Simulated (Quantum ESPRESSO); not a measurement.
# Angle-resolved view of the (111) face of fcc Al (8-atom slab)

How far below the vacuum do the levels of the (111) face of fcc Al (8-atom slab) lie, and where along the normal do they sit?

What experiments report for this system:
- Work function, clean Al(111): 4.24 eV (quoted literature experimental value). Quoted in “Microstructure, Corrosion and Mechanical Properties of TiC Particles/Al-5Mg Composite Fillers for Tungsten Arc Welding of 5083 Aluminum Alloy”, 2019, pmc:6766326.

Main program and level: Quantum ESPRESSO 7.5; DFT, PBEsol, plane waves, ultrasoft GBRV pseudopotentials, scalar-relativistic.

## (1) Set-up

The cell holds 8 atoms: 8 Al. Cell: a = 2.864 Å, b = 2.864 Å, c = 30.368 Å, α = 90.0°, β = 90.0°, γ = 60.0°. It derives from Al. How the cell was made: stoichiometric; both faces alike; layers: 8. Regions: L1, 1 atom (1 Al); L2, 1 atom (1 Al); L3, 1 atom (1 Al); mid, 2 atoms (2 Al); rest, 3 atoms (3 Al). Vacuum lies along c.

## (2) Relaxation

Levels and vacuum steps follow bond lengths, so the atoms are relaxed first. 2 atoms are held to stand for the bulk.

The input, relax.in:

```
&control
  calculation = 'relax'
  prefix = 'pes'
  outdir = './tmp'
  pseudo_dir = './pp'
  tprnfor = .true.
  nstep = 45
  forc_conv_thr = 0.00117
/
&system
  ibrav = 0
  nat = 8
  ntyp = 1
  ecutwfc = 40.0
  ecutrho = 200.0
  occupations = 'smearing'
  nbnd = 20
  smearing = 'fd'
  degauss = 0.00367
/
&electrons
  conv_thr = 4.8e-08
  mixing_beta = 0.3
  electron_maxstep = 120
  mixing_mode = 'local-TF'
/
&ions
/
ATOMIC_SPECIES
Al 26.9815 al_pbesol_v1.uspp.F.UPF
CELL_PARAMETERS angstrom
 2.863782464 0.000000000 0.000000000
 1.431891232 2.480108365 0.000000000
 0.000000000 0.000000000 30.367880132
ATOMIC_POSITIONS crystal
Al 0.000000000 0.000000000 0.769493295
Al 0.666666667 0.666666667 0.692495210
Al 0.333333333 0.333333333 0.615497126
Al 0.000000000 0.000000000 0.538499042 0 0 0
Al 0.666666667 0.666666667 0.461500958 0 0 0
Al 0.333333333 0.333333333 0.384502874
Al 0.000000000 0.000000000 0.307504790
Al 0.666666667 0.666666667 0.230506705
K_POINTS automatic
12 12 1 0 0 0
```

Command:

```console
OMP_NUM_THREADS=1 mpirun -n 4 pw.x -nk 4 -in relax.in > relax.out
```

The program printed:

```text
Program PWSCF v.7.5 starts

     This program is part of the open-source Quantum ESPRESSO suite
     for quantum simulation of materials; please cite
         "P. Giannozzi et al., J. Phys.:Condens. Matter 21 395502 (2009);
         "P. Giannozzi et al., J. Phys.:Condens. Matter 29 465901 (2017);
         "P. Giannozzi et al., J. Chem. Phys. 152 154105 (2020);
          URL
     in publications or presentations arising from this work. More details at

     Parallel version (MPI & OpenMP), running on       4 processor cores
     Number of MPI processes:                 4
     Threads/MPI process:                     1

     MPI processes distributed on     1 nodes
     194905 MiB available memory on the printing compute node when the environment starts

     Current dimensions of program PWSCF are:
     Max number of different atomic species (ntypx) = 10
     Max number of k-points (npk) =  40000
     Max angular momentum in pseudopotentials (lmaxx) =  4
     Message from routine setup:
     using ibrav=0 with symmetry is DISCOURAGED, use correct ibrav instead

     K-points division:     npool     =       4
     Subspace diagonalization in iterative solution of the eigenvalue problem:
     a serial algorithm will be used

     G-vector sticks info
     --------------------
     sticks:   dense  smooth     PW     G-vecs:    dense   smooth      PW
     Sum         409     313    109                69427    49551    9263

     Using Slab Decomposition

     bravais-lattice index     =            0
     lattice parameter (alat)  =       5.4118  a.u.
     unit-cell volume          =    1455.5320 (a.u.)^3
     number of atoms/cell      =            8
     number of atomic types    =            1
     number of electrons       =        24.00
     number of Kohn-Sham states=           20
     kinetic-energy cutoff     =      40.0000  Ry
     charge density cutoff     =     200.0000  Ry
     scf convergence threshold =      4.8E-08
     mixing beta               =       0.3000
     number of iterations used =            8  local-TF  mixing
     energy convergence thresh.=      1.0E-04
     force convergence thresh. =      1.2E-03
     Exchange-correlation= SLA  PW   PSX  PSC
                           (   1   4  10   8   0   0   0)
     nstep                     =           45

     celldm(1)=   5.411765  celldm(2)=   0.000000  celldm(3)=   0.000000
     celldm(4)=   0.000000  celldm(5)=   0.000000  celldm(6)=   0.000000

     crystal axes: (cart. coord. in units of alat)
               a(1) = (   1.000000   0.000000   0.000000 )
               a(2) = (   0.500000   0.866025   0.000000 )
               a(3) = (   0.000000   0.000000  10.604116 )

     reciprocal axes: (cart. coord. in units 2 pi/alat)
               b(1) = (  1.000000 -0.577350  0.000000 )
               b(2) = (  0.000000  1.154701  0.000000 )
               b(3) = (  0.000000  0.000000  0.094303 )

     PseudoPot. # 1 for Al read from file:
     ./pp/al_pbesol_v1.uspp.F.UPF
     Pseudo is Ultrasoft + core correction, Zval =  3.0
     Generated by new atomic code, or converted to UPF format
     Using radial grid of  893 points,  3 beta functions with:
                l(1) =   0
                l(2) =   1
                l(3) =   2
     Q(r) pseudized with  8 coefficients,  rinner =    0.900   0.900   0.900
                                                       0.900   0.900

     atomic species   valence    mass     pseudopotential
     Al                3.00    26.98150     Al( 1.00)

     12 Sym. Ops., with inversion, found ( 6 have fractional translation)

   Cartesian axes

     site n.     atom                  positions (alat units)
         1        Al     tau(   1) = (   0.0000000   0.0000000   8.1597958  )
         2        Al     tau(   2) = (   1.0000000   0.5773503   7.3432992  )
         3        Al     tau(   3) = (   0.5000000   0.2886751   6.5268026  )
         4        Al     tau(   4) = (   0.0000000   0.0000000   5.7103061  )
         5        Al     tau(   5) = (   1.0000000   0.5773503   4.8938095  )
         6        Al     tau(   6) = (   0.5000000   0.2886751   4.0773129  )
         7        Al     tau(   7) = (   0.0000000   0.0000000   3.2608163  )
         8        Al     tau(   8) = (   1.0000000   0.5773503   2.4443197  )

     number of k points=    19  Fermi-Dirac smearing, width (Ry)=  0.0037
                       cart. coord. in units 2pi/alat
        k(    1) = (   0.0000000   0.0000000   0.0000000), wk =   0.0138889
        k(    2) = (   0.0000000   0.0962250   0.0000000), wk =   0.0833333
        k(    3) = (   0.0000000   0.1924501   0.0000000), wk =   0.0833333
        k(    4) = (   0.0000000   0.2886751   0.0000000), wk =   0.0833333
        k(    5) = (   0.0000000   0.3849002   0.0000000), wk =   0.0833333
        k(    6) = (   0.0000000   0.4811252   0.0000000), wk =   0.0833333
        k(    7) = (   0.0000000  -0.5773503   0.0000000), wk =   0.0416667
        k(    8) = (   0.0833333   0.1443376   0.0000000), wk =   0.0833333
        k(    9) = (   0.0833333   0.2405626   0.0000000), wk =   0.1666667
        k(   10) = (   0.0833333   0.3367877   0.0000000), wk =   0.1666667
        k(   11) = (   0.0833333   0.4330127   0.0000000), wk =   0.1666667
        k(   12) = (   0.0833333  -0.6254628   0.0000000), wk =   0.1666667
        k(   13) = (   0.1666667   0.2886751   0.0000000), wk =   0.0833333
        k(   14) = (   0.1666667   0.3849002   0.0000000), wk =   0.1666667
        k(   15) = (   0.1666667  -0.6735753   0.0000000), wk =   0.1666667
        k(   16) = (   0.1666667  -0.5773503   0.0000000), wk =   0.0833333
        k(   17) = (   0.2500000  -0.7216878   0.0000000), wk =   0.0833333
        k(   18) = (   0.2500000  -0.6254628   0.0000000), wk =   0.1666667
        k(   19) = (   0.3333333  -0.5773503   0.0000000), wk =   0.0277778

     Dense  grid:    69427 G-vectors     FFT dimensions: (  27,  27, 270)

     Smooth grid:    49551 G-vectors     FFT dimensions: (  24,  24, 240)

     Estimated max dynamical RAM per process >      90.43 MB

     Estimated total dynamical RAM >     310.87 MB

     Initial potential from superposition of free atoms

     starting charge      23.9812, renormalised to      24.0000

     negative rho (up, down):  1.119E-04 0.000E+00
     Starting wfcs are   32 randomized atomic wfcs

     total cpu time spent up to now is        2.8 secs

     per-process dynamical memory:    59.7 Mb

     Self-consistent Calculation

     iteration #  1     ecut=    40.00 Ry     beta= 0.30
     Davidson diagonalization with overlap
[...]
Al               0.6666666670        0.6666666670        0.2318873553

     XML data file
     NEW-OLD atomic charge density approx. for the potential

[...]
per-process dynamical memory:    71.0 Mb

     Self-consistent Calculation

[...]
End of self-consistent calculation

[...]
k = 0.0000 0.3849 0.0000 (  6214 PWs)   bands (ev):

[...]
k = 0.0000 0.4811 0.0000 (  6156 PWs)   bands (ev):

[...]
k = 0.0000-0.5774 0.0000 (  6148 PWs)   bands (ev):

[...]
k = 0.0833 0.1443 0.0000 (  6285 PWs)   bands (ev):

[...]
k = 0.0833 0.2406 0.0000 (  6253 PWs)   bands (ev):

[...]
k = 0.0833 0.3368 0.0000 (  6217 PWs)   bands (ev):

[...]
k = 0.0833 0.4330 0.0000 (  6186 PWs)   bands (ev):

[...]
k = 0.0833-0.6255 0.0000 (  6162 PWs)   bands (ev):

[...]
4.9107   5.7878   6.0371   6.6329

          k = 0.1667 0.2887 0.0000 (  6245 PWs)   bands (ev):

[...]
6.4498   6.7273   7.0271   7.1604

          k = 0.1667 0.3849 0.0000 (  6206 PWs)   bands (ev):

[...]
5.1850   5.7149   5.9538   6.0264

          k = 0.1667-0.6736 0.0000 (  6200 PWs)   bands (ev):

[...]
4.5935   4.8358   5.2142   5.7123

          k = 0.1667-0.5774 0.0000 (  6194 PWs)   bands (ev):

    -1.4168  -1.4074  -1.1813  -1.1493  -0.7084  -0.6219  -0.0727   0.0133
     0.5464   0.8505   1.6215   2.0885   2.9850   2.9941   4.0542   4.0675
     4.2401   4.6698   5.2570   5.5501

          k = 0.2500-0.7217 0.0000 (  6219 PWs)   bands (ev):

    -3.3432  -3.0880  -2.5821  -1.9234  -1.1397  -0.1905   0.9472   2.0484
     2.3512   2.3609   2.4992   2.6729   3.0401   3.3726   3.7789   3.8478
     4.0072   4.3723   4.7603   5.4799

          k = 0.2500-0.6255 0.0000 (  6203 PWs)   bands (ev):

    -1.7301  -1.4797  -0.9832  -0.3439   0.1649   0.3874   0.4596   0.8978
     1.2182   1.5673   2.0329   2.2384   2.2926   2.6432   2.8557   3.1869
     3.6264   4.3488   4.4552   4.8902

          k = 0.3333-0.5774 0.0000 (  6162 PWs)   bands (ev):

     0.0114   0.0114   0.0272   0.2354   0.2354   0.2943   0.6529   0.7974
     0.7974   1.3250   1.3250   1.4368   1.8892   1.8892   2.4284   2.7471
     3.7487   3.7487   4.5473   4.6284

     the Fermi energy is     3.1819 ev

!    total energy              =     -53.25343415 Ry
[...]
smearing contrib. (-TS)   =      -0.00193994 Ry
     internal energy E=F+TS    =     -53.25149420 Ry

     The total energy is F=E-TS. E is the sum of the following terms:
     one-electron contribution =    -388.32998066 Ry
     hartree contribution      =     202.11203201 Ry
     xc contribution           =     -33.83636272 Ry
     ewald contribution        =     166.80281717 Ry

     convergence has been achieved in   9 iterations

[...]
Forces acting on atoms (cartesian axes, Ry/au):

     atom    1 type  1   force =    -0.00000000   -0.00000000   -0.00218068
     atom    2 type  1   force =     0.00000000    0.00000000    0.00255499
     atom    3 type  1   force =    -0.00000000   -0.00000000   -0.00312843
     atom    4 type  1   force =     0.00000000    0.00000000   -0.00137117
     atom    5 type  1   force =     0.00000000    0.00000000    0.00137117
     atom    6 type  1   force =     0.00000000    0.00000000    0.00312843
     atom    7 type  1   force =     0.00000000    0.00000000   -0.00255499
     atom    8 type  1   force =     0.00000000   -0.00000000    0.00218068

     Total force =     0.006492     Total SCF correction =     0.000021
     Energy error            =      5.1E-05 Ry
     Gradient error          =      3.1E-03 Ry/Bohr

     number of scf cycles    =  10
     number of bfgs steps    =   9

     energy             old  =     -53.2533829791 Ry
     energy             new  =     -53.2534341450 Ry

     CASE: energy            _new < energy            _old

     new trust radius        =       0.0298947855 bohr
     new conv_thr            =       0.0000000005 Ry

ATOMIC_POSITIONS (crystal)
Al               0.0000000000       -0.0000000000        0.7675917114
Al               0.6666666670        0.6666666670        0.6905053301
Al               0.3333333330        0.3333333330        0.6151190317
Al               0.0000000000        0.0000000000        0.5384990420    0   0   0
Al               0.6666666670        0.6666666670        0.4615009580    0   0   0
Al               0.3333333330        0.3333333330        0.3848809683
Al               0.0000000000        0.0000000000        0.3094946699
Al               0.6666666670        0.6666666670        0.2324082886

     XML data file
     NEW-OLD atomic charge density approx. for the potential

[...]
per-process dynamical memory:    71.0 Mb

     Self-consistent Calculation

[...]
total energy              =     -53.25351568 Ry
     estimated scf accuracy    <       0.00000167 Ry

     iteration #  4     ecut=    40.00 Ry     beta= 0.30
     Davidson diagonalization with overlap
     ethr =  6.96E-09,  avg # of iterations =  1.9

     negative rho (up, down):  1.199E-04 0.000E+00

     total cpu time spent up to now is      162.3 secs

     total energy              =     -53.25351585 Ry
     estimated scf accuracy    <       0.00000053 Ry

     iteration #  5     ecut=    40.00 Ry     beta= 0.30
     Davidson diagonalization with overlap
     ethr =  2.21E-09,  avg # of iterations =  1.5

     negative rho (up, down):  1.205E-04 0.000E+00

     total cpu time spent up to now is      163.8 secs

     total energy              =     -53.25351588 Ry
     estimated scf accuracy    <       0.00000005 Ry

     iteration #  6     ecut=    40.00 Ry     beta= 0.30
     Davidson diagonalization with overlap
     ethr =  2.17E-10,  avg # of iterations =  2.5

     negative rho (up, down):  1.241E-04 0.000E+00

     total cpu time spent up to now is      165.6 secs

     total energy              =     -53.25351587 Ry
     estimated scf accuracy    <       0.00000004 Ry

     iteration #  7     ecut=    40.00 Ry     beta= 0.30
     Davidson diagonalization with overlap
     ethr =  1.71E-10,  avg # of iterations =  1.7

     negative rho (up, down):  1.260E-04 0.000E+00

     total cpu time spent up to now is      167.2 secs

     total energy              =     -53.25351587 Ry
     estimated scf accuracy    <       0.00000002 Ry

     iteration #  8     ecut=    40.00 Ry     beta= 0.30
     Davidson diagonalization with overlap
     ethr =  7.99E-11,  avg # of iterations =  1.0

     negative rho (up, down):  1.289E-04 0.000E+00

     total cpu time spent up to now is      168.8 secs

     total energy              =     -53.25351588 Ry
     estimated scf accuracy    <       0.00000002 Ry

     iteration #  9     ecut=    40.00 Ry     beta= 0.30
     Davidson diagonalization with overlap
     ethr =  7.99E-11,  avg # of iterations =  1.7

     negative rho (up, down):  1.298E-04 0.000E+00

     total cpu time spent up to now is      170.4 secs

     total energy              =     -53.25351588 Ry
     estimated scf accuracy    <          7.5E-10 Ry

     iteration # 10     ecut=    40.00 Ry     beta= 0.30
     Davidson diagonalization with overlap
     ethr =  3.11E-12,  avg # of iterations =  2.6

     negative rho (up, down):  1.301E-04 0.000E+00

     total cpu time spent up to now is      172.2 secs

     total energy              =     -53.25351589 Ry
     estimated scf accuracy    <          1.6E-09 Ry

     iteration # 11     ecut=    40.00 Ry     beta= 0.30
     Davidson diagonalization with overlap
     ethr =  3.11E-12,  avg # of iterations =  1.4

     negative rho (up, down):  1.304E-04 0.000E+00

     total cpu time spent up to now is      173.3 secs

     End
```

Run time: 3.6 min. Hardware: 4 MPI ranks of Intel Xeon Platinum 8259CL at 2.50GHz (Skylake/Cascade Lake), shared host.

Step by step:

```tsv
step	energy less that of the first step (eV)	largest force (eV/Å)
1	0.0000	0.0663
2	-0.0002	0.0595
3	-0.0004	0.0524
4	-0.0007	0.0426
5	-0.0011	0.0368
6	-0.0015	0.0430
7	-0.0020	0.0503
8	-0.0025	0.0651
9	-0.0030	0.0763
10	-0.0037	0.0804
11	-0.0048	0.0782
12	-0.0063	0.0640
13	-0.0075	0.0966
```

The atoms that moved most (Å):

```tsv
atom	dx	dy	dz	length
Al8	0.000	0.000	0.117	0.117
Al1	0.000	0.000	-0.117	0.117
Al2	0.000	0.000	-0.096	0.096
Al7	0.000	0.000	0.096	0.096
Al6	0.000	0.000	0.038	0.038
Al3	0.000	0.000	-0.038	0.038
```

Numbers from this step:

```yaml
free_energy: -724.5536 eV
fermi_energy: 3.182 eV
```

The relaxation ends 0.9 meV an atom lower, with a reported largest force of 0.097 eV/Å.

[end of part 1 of 3]

[Logs are printed without paths, hosts, clocks, repeated set-up lines and the standing remarks that a program may print on its own settings, such as how far it seeks lower states.]

[Hosts, paths, dates, database ids (printed as entryN), source tags and the programs' standing remarks are cut or masked in the printed files.]

[Maps of the electrostatic potential energy from the unnamed code leave out the sawtooth potential of an applied field or a dipole correction, so their vacuum need not be flat; work functions include it.]
